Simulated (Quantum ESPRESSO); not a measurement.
# SrCl2 (Fm-3m): how dense a q mesh, part 2 of 4

Aim: what coarser q meshes make of the phonon bands of SrCl2 (Fm-3m).

Quantum ESPRESSO 7.5; DFT LDA, scalar-relativistic, plane waves, GBRV ultrasoft pseudopotentials.

So far. Step 2 (A probe with smearing): A gap of 4.9 eV opens on this mesh, so the crystal is taken as an insulator; the start stands at -2.9 GPa. Step 4 (Ground state): The cell stands at -0.005 GPa, close enough for phonons. The relaxed cell has a = 6.799 Å (conventional setting).

## Step 5: Linear response on the mesh

Linear response treats each wavevector in the unit cell, with no supercell; the 2×2×2 mesh fixes the range of the force constants to be had.

File ph.in:

```
phonons
&inputph
   prefix = 'x'
   outdir = './tmp'
   fildyn = 'x.dyn'
   tr2_ph = 1.0d-18
   epsil = .true.
   ldisp = .true.
   nq1 = 2
   nq2 = 2
   nq3 = 2
/
```

On the command line:

```
$ OMP_NUM_THREADS=1 mpirun -n 4 ph.x -nk 4 -in ph.in > ph.out
```

Numbers of over 12 decimals in the logs are rounded to 6 here.

The log of the run:

```text
[banners, grids, parts of the stress and lines that vanish by symmetry left out]
[banner, memory and clock lines left out]
Program PHONON v.7.5

[...]
Exchange-correlation= PZ
                           (   1   1   0   0   0   0   0)
[...]
(   3 q-points):
[...]
kinetic-energy cut-off    =      40.0000  Ry
     charge density cut-off    =     240.0000  Ry
     convergence threshold     =      1.0E-18
[...]
Exchange-correlation= PZ
                           (   1   1   0   0   0   0   0)
[...]
q = (   0.0000000   0.0000000   0.0000000 )
     49 Sym.Ops. (with q -> -q+G )
     G cutoff = 1003.5350  (  33319 G-vectors)     FFT grid: ( 45, 45, 45)
     G cutoff =  669.0233  (  18149 G-vectors)  smooth grid: ( 40, 40, 40)
     number of k points=    16
[...]
Mode symmetry, O_h (m-3m)  point group:
[...]
Dielectric constant
[...]
End of electric fields calculation
          Dielectric constant in cartesian axis
          (       3.133421333      -0.000000000       0.000000000 )
          (      -0.000000000       3.133421333       0.000000000 )
          (      -0.000000000       0.000000000       3.133421333 )
          Effective charges (d Force / dE) in cartesian axis without acoustic sum rule applied (asr)
           atom    1  Sr    Mean Z*:        2.48720
      Ex  (        2.48720       -0.00000        0.00000 )
      Ey  (       -0.00000        2.48720       -0.00000 )
      Ez  (        0.00000       -0.00000        2.48720 )
           atom    2  Cl    Mean Z*:       -1.24493
      Ex  (       -1.24493        0.00000       -0.00000 )
      Ey  (        0.00000       -1.24493       -0.00000 )
      Ez  (        0.00000        0.00000       -1.24493 )
           atom    3  Cl    Mean Z*:       -1.24493
      Ex  (       -1.24493       -0.00000       -0.00000 )
      Ey  (       -0.00000       -1.24493        0.00000 )
      Ez  (       -0.00000        0.00000       -1.24493 )
          Effective charges Sum: Mean:       -0.00266
[...]
Effective charges (d Force / dE) in cartesian axis with asr applied:
           atom    1  Sr    Mean Z*:        2.48808
[...]
atom    2  Cl    Mean Z*:       -1.24404
[...]
atom    3  Cl    Mean Z*:       -1.24404
[...]
Representation #   1 modes #   1   2   3
[...]
End of self-consistent calculation
     Convergence has been achieved
     Representation #   2 modes #   4   5   6
[...]
End of self-consistent calculation
     Convergence has been achieved
     Representation #   3 modes #   7   8   9
[...]
End of self-consistent calculation
     Convergence has been achieved
[...]
Dielectric constant in cartesian axis
          (       3.133421333      -0.000000000       0.000000000 )
          (      -0.000000000       3.133421333       0.000000000 )
          (      -0.000000000       0.000000000       3.133421333 )
          Effective charges (d Force / dE) in cartesian axis without acoustic sum rule applied (asr)
           atom    1  Sr    Mean Z*:        2.48720
      Ex  (        2.48720       -0.00000        0.00000 )
      Ey  (       -0.00000        2.48720       -0.00000 )
      Ez  (        0.00000       -0.00000        2.48720 )
           atom    2  Cl    Mean Z*:       -1.24493
      Ex  (       -1.24493        0.00000       -0.00000 )
      Ey  (        0.00000       -1.24493       -0.00000 )
      Ez  (        0.00000        0.00000       -1.24493 )
           atom    3  Cl    Mean Z*:       -1.24493
      Ex  (       -1.24493       -0.00000       -0.00000 )
      Ey  (       -0.00000       -1.24493        0.00000 )
      Ez  (       -0.00000        0.00000       -1.24493 )
          Effective charges Sum: Mean:       -0.00266
[...]
Effective charges (d Force / dE) in cartesian axis with asr applied:
           atom    1  Sr    Mean Z*:        2.48808
[...]
atom    2  Cl    Mean Z*:       -1.24404
[...]
atom    3  Cl    Mean Z*:       -1.24404
[...]
Effective charges (d P / du) in cartesian axis
[...]
q = (    0.000000000   0.000000000   0.000000000 )
[...]
freq (    1) =      -0.168868 [THz] =      -5.632826 [cm-1]
     freq (    2) =      -0.168868 [THz] =      -5.632826 [cm-1]
     freq (    3) =      -0.168868 [THz] =      -5.632826 [cm-1]
     freq (    4) =       4.659707 [THz] =     155.431108 [cm-1]
     freq (    5) =       4.659707 [THz] =     155.431108 [cm-1]
     freq (    6) =       4.659707 [THz] =     155.431108 [cm-1]
     freq (    7) =       5.743023 [THz] =     191.566640 [cm-1]
     freq (    8) =       5.743023 [THz] =     191.566640 [cm-1]
     freq (    9) =       5.743023 [THz] =     191.566640 [cm-1]
[...]
Mode symmetry, O_h (m-3m)  point group:
     freq (   1-   3) =         -5.6  [cm-1]   --> T_1u G_15  G_4- I
     freq (   4-   6) =        155.4  [cm-1]   --> T_1u G_15  G_4- I
     freq (   7-   9) =        191.6  [cm-1]   --> T_2g G_25' G_5+ R
[...]
Mode symmetry, D_3d (-3m)  point group:
[...]
Representation #   1 mode #   1
[...]
End of self-consistent calculation
     Convergence has been achieved
     Representation #   2 modes #   2   3
[...]
Convergence has been achieved
     Representation #   3 mode #   4
[...]
Convergence has been achieved
     Representation #   4 mode #   5
[...]
Convergence has been achieved
     Representation #   5 modes #   6   7
[...]
Convergence has been achieved
     Representation #   6 modes #   8   9
[...]
Convergence has been achieved
[...]
q = (    0.500000000  -0.500000000   0.500000000 )
[...]
freq (    1) =       2.066522 [THz] =      68.931740 [cm-1]
     freq (    2) =       2.066522 [THz] =      68.931740 [cm-1]
     freq (    3) =       4.201335 [THz] =     140.141447 [cm-1]
     freq (    4) =       5.047787 [THz] =     168.376055 [cm-1]
     freq (    5) =       5.047787 [THz] =     168.376055 [cm-1]
[...]
Mode symmetry, D_3d (-3m)  point group:
     freq (   1-   2) =         68.9  [cm-1]   --> E_u  L_3'
     freq (   3-   3) =        140.1  [cm-1]   --> A_2u L_2'
     freq (   4-   5) =        168.4  [cm-1]   --> E_g  L_3
     freq (   6-   6) =        172.6  [cm-1]   --> A_2u L_2'
     freq (   7-   8) =        173.1  [cm-1]   --> E_u  L_3'
     freq (   9-   9) =        185.7  [cm-1]   --> A_1g L_1
[...]
Mode symmetry, D_4h(4/mmm) point group:
[...]
Representation #   1 mode #   1
[...]
Convergence has been achieved
     Representation #   2 modes #   2   3
[...]
Convergence has been achieved
     Representation #   3 mode #   4
[...]
Convergence has been achieved
     Representation #   4 mode #   5
[...]
Convergence has been achieved
     Representation #   5 modes #   6   7
[...]
End of self-consistent calculation
     Convergence has been achieved
     Representation #   6 modes #   8   9
[...]
End of self-consistent calculation
     Convergence has been achieved
[...]
q = (    0.000000000  -1.000000000   0.000000000 )
[...]
freq (    2) =       2.521463 [THz] =      84.106937 [cm-1]
     freq (    3) =       2.701674 [THz] =      90.118145 [cm-1]
     freq (    4) =       3.479103 [THz] =     116.050398 [cm-1]
     freq (    5) =       3.479103 [THz] =     116.050398 [cm-1]
     freq (    6) =       4.755918 [THz] =     158.640336 [cm-1]
     freq (    7) =       6.020962 [THz] =     200.837689 [cm-1]
     freq (    8) =       6.020962 [THz] =     200.837689 [cm-1]
     freq (    9) =       6.500087 [THz] =     216.819562 [cm-1]
[...]
Mode symmetry, D_4h(4/mmm) point group:
     freq (   1-   2) =         84.1  [cm-1]   --> E_u  X_5' M_5'
     freq (   3-   3) =         90.1  [cm-1]   --> B_1u X_2' M_2'
     freq (   4-   5) =        116.1  [cm-1]   --> E_g  X_5  M_5
     freq (   6-   6) =        158.6  [cm-1]   --> A_2u X_4' M_4'
     freq (   7-   8) =        200.8  [cm-1]   --> E_u  X_5' M_5'
     freq (   9-   9) =        216.8  [cm-1]   --> A_1g X_1  M_1
```

Wall time 6.5 min (4 MPI ranks of Arm Neoverse V2, shared host).

Read from the output:

```
miss of the charge sum rule                                        : 0.002660 e
largest acoustic frequency at the zone centre before the sum rule  : -5.63 cm⁻¹
highest optical zone-centre mode (no LO-TO term)                   : 191.6 cm⁻¹
lowest optical zone-centre mode                                    : 155.4 cm⁻¹
mean high-frequency dielectric constant                            : 3.133
largest Born charge in size (third of the trace)                   : 2.487 e
lowest mode on the q mesh (acoustic ones at the zone centre apart) : 68.93 cm⁻¹
```

Frequencies (cm⁻¹) at each irreducible wavevector; negative means imaginary. Frequencies by wavevector:

```
q (fractions)  star  mode 1  mode 2  mode 3  mode 4  mode 5  mode 6  mode 7  mode 8  mode 9
        0 0 0     1   -5.63   -5.63   -5.63   155.4   155.4   155.4   191.6   191.6   191.6
     0 0 -0.5     4   68.93   68.93   140.1   168.4   168.4   172.6   173.1   173.1   185.7
  0 -0.5 -0.5     3   84.11   84.11   90.12     116     116   158.6   200.8   200.8   216.8
```

Born charge (rows field, columns displacement), before the sum rule (e), principal values of the symmetric part by kind of site:

```
atom  atoms with these values    low  middle   high   mean
 Sr1                        1   2.49    2.49   2.49   2.49
 Cl2                        2  -1.24   -1.24  -1.24  -1.24
```

In full for Sr1:

```
2.49 0.00 0.00
0.00 2.49 0.00
0.00 0.00 2.49
```

High-frequency dielectric tensor:

```
3.13 0.00 0.00
0.00 3.13 0.00
0.00 0.00 3.13
```

The acoustic modes at Γ come out as far as 5.6 cm⁻¹ from zero, where they should vanish, a small numerical error; the Born charges miss their sum rule by 0.0027 e, which is good.

## Step 6: Force constants in real space

The dynamical matrices of the mesh are Fourier-transformed to force constants in real space, after the long-range dipole part is taken out.

File q2r.in:

```
&input
   fildyn = 'x.dyn'
   zasr = 'simple'
   flfrc = 'x.fc'
/
```

On the command line:

```
$ q2r.x < q2r.in > q2r.out
```

The log of the run:

```text
[banners, grids, parts of the stress and lines that vanish by symmetry left out]
[banner, memory and clock lines left out]
Program Q2R v.7.5

  reading grid info from file x.dyn0

  reading force constants from file x.dyn1
 macroscopic fields = T
   3.13342  -0.00000  -0.00000
  -0.00000   3.13342   0.00000
[...]
na=            1
[...]
na=            2
[...]
na=            3
[...]
-0.00000  -1.24493   0.00000
  -0.00000   0.00000  -1.24493
  alpha Ewald:    4.181396
  nqs=            1
 q=   0.00000000  0.00000000  0.00000000
  reading force constants from file x.dyn2
  alpha Ewald:    4.181396
  nqs=            4
 q=   0.50000000 -0.50000000  0.50000000
[...]
reading force constants from file x.dyn3
  alpha Ewald:    4.181396
  nqs=            3
[...]
q=  -1.00000000  0.00000000  0.00000000
 q=   0.00000000  0.00000000  1.00000000

      q-space grid ok, #points =    8

      fft-check success (sum of imaginary terms < 10^-12)
```

Elapsed: 0.46 s, on 1 thread.

## Step 7: Interpolated phonon bands

From the force constants any wavevector is cheap; points of the mesh come back as solved, but for the sum rule and, in polar crystals, the LO-TO term at Γ; the rest is interpolation.

File matdyn.in:

```
&input
   asr = 'simple'
   flfrc = 'x.fc'
   flfrq = 'x.freq'
   flvec = 'x.modes'
   q_in_band_form = .true.
   q_in_cryst_coord = .true.
/
8
  0.0000000   0.0000000   0.0000000  12  ! GAMMA
  0.0000000   0.5000000   0.5000000  12  ! X
  0.0000000   0.6250000   0.3750000   1  ! U
 -0.3750000   0.3750000   0.0000000  12  ! K
  0.0000000   0.0000000   0.0000000  12  ! GAMMA
  0.0000000   0.5000000   0.0000000  12  ! L
 -0.2500000   0.5000000   0.2500000  12  ! W
  0.0000000   0.5000000   0.5000000   1  ! X
```

On the command line:

```
$ matdyn.x -in matdyn.in > matdyn.out
```

The log of the run:

```text
[banner, memory and clock lines left out]
Program MATDYN v.7.5

 mass for atomic type   1 not given; uses mass from file x.fc
 mass for atomic type   2 not given; uses mass from file x.fc
```

Wall time 0.53 s (1 thread).

This step gave:

```yaml
lowest_frequency_on_the_path: 0 cm⁻¹
```

Matdyn.x, sum rule simple. Phonon branches along the path, in cm⁻¹:

```
    point  branch 1  branch 2  branch 3  branch 4  branch 5  branch 6  branch 7  branch 8  branch 9
        Γ         0         0         0       156       156       192       192       192       236
  halfway        52        52       107       139       139       152       199       199       229
        X        84        84        90       116       116       159       201       201       217
  halfway        84        92        93       119       120       156       199       200       216
        U        83       100       109       122       129       151       194       195       212
jump to K        83       100       109       122       129       151       194       195       212
  halfway        60        65       101       138       170       171       180       194       215
        Γ         0         0         0       156       156       192       192       192       236
  halfway        52        52        86       158       158       183       185       185       217
        L        69        69       140       168       168       173       173       173       186
  halfway        78        92       127       135       137       170       172       200       201
        W        92       106       107       119       119       170       170       206       210
  halfway        88        95        96       114       128       154       193       203       214
        X        84        84        90       116       116       159       201       201       217
```

The phonon branches as a text plot (rows in cm⁻¹):

```
    231 |********                  ********
    221 |        ******          **        **                   *
    212 |              **********            *          ********
    202 |     ***********                     **     ************
    192 |*****           *******************    *  **        **
    182 |   *                ** ****       ***** ***        *
    172 |    *                ****             *************
    162 |     *      **     ** * ***        ***** **       **   *
    152 |****  *   **  ***** **    *********       **        ***
    143 |    **** *         *    **              *****
    133 |       **        **  ***               *    **     **
    123 |       ****   ********                *      ******  **
    113 |         * ***   **   *              *        *** ******
    103 |      *   *     ***    *            *         *******
     93 |     *     *****   **                        *  ********
     84 |          ********** *  *          *        * **     ***
     74 |    *    *          ***  *        *     ******
     64 |       **              *             ***
     54 |   *  *                 * *      * **
     44 |     *                   *      * *
     34 |  * *                    ***   * *
     25 |   *                      **    *
     15 | **                         ** *
      5 |**                            *
         Γ           X  U|K            Γ         L        W     X
```

All branches are real along the path.

## Step 8: Density of states

Sums over the zone need many more wavevectors than were solved, so the interpolation is sampled on a dense mesh.

File matdyn.in:

```
&input
   asr = 'simple'
   flfrc = 'x.fc'
   dos = .true.
   fldos = 'x.dos'
   nk1 = 11
   nk2 = 11
   nk3 = 11
   deltaE = 0.3
/
```

On the command line:

```
$ matdyn.x -in matdyn.in > matdyn.out
```

The log of the run:

```text
[banner, memory and clock lines left out]
Program MATDYN v.7.5

 mass for atomic type   1 not given; uses mass from file x.fc
 mass for atomic type   2 not given; uses mass from file x.fc
```

The job ended after 5.4 s (1 thread).

Numbers from this step:

| Property | Result |
| --- | --- |
| share of modes beyond 3i cm⁻¹ on the dense interpolated mesh | 0 |
| zero-point energy per atom | 26.75 meV |
| heat capacity at 300 K | 23.88 J/(mol atoms K) |
| vibrational entropy at 300 K | 36.52 J/(mol atoms K) |

The phonon density of states has structure finer than the step of the table below, so its rows give means over 5 cm⁻¹, whole bins alone (the curve runs from 0 to 236 cm⁻¹). Peaks (cm⁻¹: height): total 82.5: 0.0665, 129.0: 0.0857, 153.0: 0.0719, 199.5: 0.114, 207.0: 0.0644; Cl 100.5: 0.0236, 159.0: 0.0481, 199.5: 0.105, 207.0: 0.0583; Sr 82.5: 0.0529, 129.0: 0.0400, 153.0: 0.0265, 199.5: 0.00891.

Tetrahedra. Table of phonon density of states by wavenumber; means over each step; values in 1/cm⁻¹/cell:

```
wavenumber (cm⁻¹)    total       Cl       Sr
                5   3.8e-5   1.6e-5   2.3e-5
               10   1.4e-4   5.9e-5   7.7e-5
               15   3.0e-4   1.3e-4   1.7e-4
               20  0.00124   5.4e-4   7.0e-4
               25  0.00209   8.8e-4  0.00120
               30  0.00319  0.00132  0.00187
               35  0.00489  0.00198  0.00291
               40  0.00701  0.00275  0.00426
               45  0.00945  0.00358  0.00587
               50   0.0123  0.00445  0.00783
               55   0.0167  0.00576   0.0109
               60   0.0226  0.00735   0.0153
               65   0.0307  0.00916   0.0215
               70   0.0496   0.0133   0.0363
               75   0.0580   0.0142   0.0438
               80   0.0625   0.0138   0.0487
               85   0.0557   0.0119   0.0438
               90   0.0327   0.0103   0.0224
               95   0.0310   0.0153   0.0157
              100   0.0341   0.0209   0.0132
              105   0.0189   0.0115  0.00736
              110   0.0242   0.0153  0.00889
              115   0.0367   0.0235   0.0132
              120   0.0652   0.0414   0.0238
              125   0.0772   0.0441   0.0331
              130   0.0831   0.0450   0.0380
              135   0.0657   0.0404   0.0253
              140   0.0510   0.0373   0.0137
              145   0.0511   0.0375   0.0136
              150   0.0620   0.0424   0.0196
              155   0.0678   0.0465   0.0212
              160   0.0586   0.0470   0.0116
              165   0.0506   0.0425  0.00819
              170   0.0314   0.0276  0.00378
              175   0.0299   0.0268  0.00311
              180   0.0604   0.0539  0.00648
              185   0.0589   0.0540  0.00489
              190   0.0773   0.0728  0.00454
              195    0.101   0.0949  0.00628
              200   0.0991   0.0914  0.00764
              205   0.0567   0.0520  0.00479
              210   0.0569   0.0511  0.00580
              215   0.0397   0.0342  0.00552
              220   0.0205   0.0154  0.00508
              225   0.0122  0.00807  0.00414
              230  0.00692  0.00419  0.00274
```

Harmonic thermodynamic functions per atom, summed over the density of states scaled to three modes an atom; melting is ignored. Thermodynamic functions:

```
T (K)  F_vib (meV/atom)  S (J/mol-atom/K)  C_V (J/mol-atom/K)
    0             26.75                 0                   0
   50             26.18             3.852               8.293
  100             21.86             12.87               17.48
  200              0.63             27.06               22.65
  300            -32.61             36.52               23.88
  400            -74.22             43.46               24.34
  500            -122.2             48.92               24.55
  600            -175.3             53.41               24.67
  700            -232.7             57.22               24.74
  800            -293.7             60.52               24.79
  900              -358             63.44               24.82
 1000            -425.1             66.06               24.84
```

At 300 K the heat capacity has reached 96 % of the Dulong-Petit value.

(Part 2 of 4 ends here.)

[Host names and launcher messages were left out of these logs when they were recorded.]

[Logs are printed without paths, hosts, clocks, repeated set-up lines and the standing remarks that a program may print on its own settings, such as how far it seeks lower states.]

[Hosts, paths, dates, database ids (printed as entryN), source tags and the programs' standing remarks are cut or masked in the printed files.]
